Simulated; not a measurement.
# C (Fd-3m, 2 atoms in the cell): stress along the axis against strain, fitted and tested on a withheld row

System: C (Fd-3m, 2 atoms in the cell), 2 C in the cell. From the study “C (Fd-3m, 2 atoms in the cell) under uniaxial strain along [110]”.

Method: DFT LDA, scalar-relativistic, plane waves, PAW; PAW set soft_1. Settings shared by all rows: cutoff 420 eV. The PAW files were made for PBE; the program adapts parts of them to the functional of the run, but their partial waves stay those of PBE, an approximation that was not tested in this session. Only the zone centre was solved, so an instability at another wavevector cannot show here.

Stress is positive in compression; energies are extrapolated to zero smearing, and E0 is that at rest; the edges not held and the atoms are relaxed in each cell.

Results; the value marked ? is withheld:

```tsv
strain (%)	stress along the axis (GPa)
-4	54.10
-3	39.39
-2	25.48
-1	12.36
0	-0.01
1	-11.64
2	-22.58
3	-32.83
4	?
```

What stress along the axis should the row at strain = 4 % hold? Fit a suitable law to the other rows.

**Law.** Hooke's law makes the stress proportional to the strain at first, and higher-order elasticity bends the line, so a cubic is fitted; stress is positive in compression. In symbols, σ = c0 + c1 x + c2 x² + c3 x³, x in %, with stress along the axis in GPa.

**Fit.** Least squares on 8 rows gives c0 = -0.0077706, c1 = -11.9975, c2 = 0.36513 and c3 = -0.0043182.

```tsv
strain (%)	computed	fit	computed − fit
-4	54.10	54.101	-0.001
-3	39.39	39.387	0.003
-2	25.48	25.482	-0.002
-1	12.36	12.359	0.001
0	-0.01	-0.008	-0.002
1	-11.64	-11.644	0.004
2	-22.58	-22.577	-0.003
3	-32.83	-32.831	0.001
```

The slope at zero strain gives a Young’s modulus of −100 c1 = 1200 GPa along [110].

**Prediction.** At strain = 4 % the law predicts -42.432 GPa. The computed value is -42.41 GPa, 0.022 above the prediction (0.1 % of it). The row lies beyond the fitted rows, so this is an extrapolation. The miss is 9 times the rms residual of the fit, 0.002.

Wall times in the study that this comes from, which may hold more runs than are used here (LDA, C, 2 atoms, cutoff 420 eV), all on 4 threads of Intel Xeon at 2.50GHz (Skylake/Cascade Lake), shared host:

| run | k-mesh | runs | wall time |
| --- | --- | --- | --- |
| cell relaxation | 10×10×10 | 1 | 6.4 s |
| cell relaxation | 12×12×12 | 10 | 5.5 to 34 s each |
| DFPT phonons | 12×12×12 | 9 | 14 to 31 s each |

[Logs are printed without paths, hosts, clocks, repeated set-up lines and the standing remarks that a program may print on its own settings, such as how far it seeks lower states.]

[Hosts, paths, dates, database ids (printed as entryN), source tags and the programs' standing remarks are cut or masked in the printed files.]
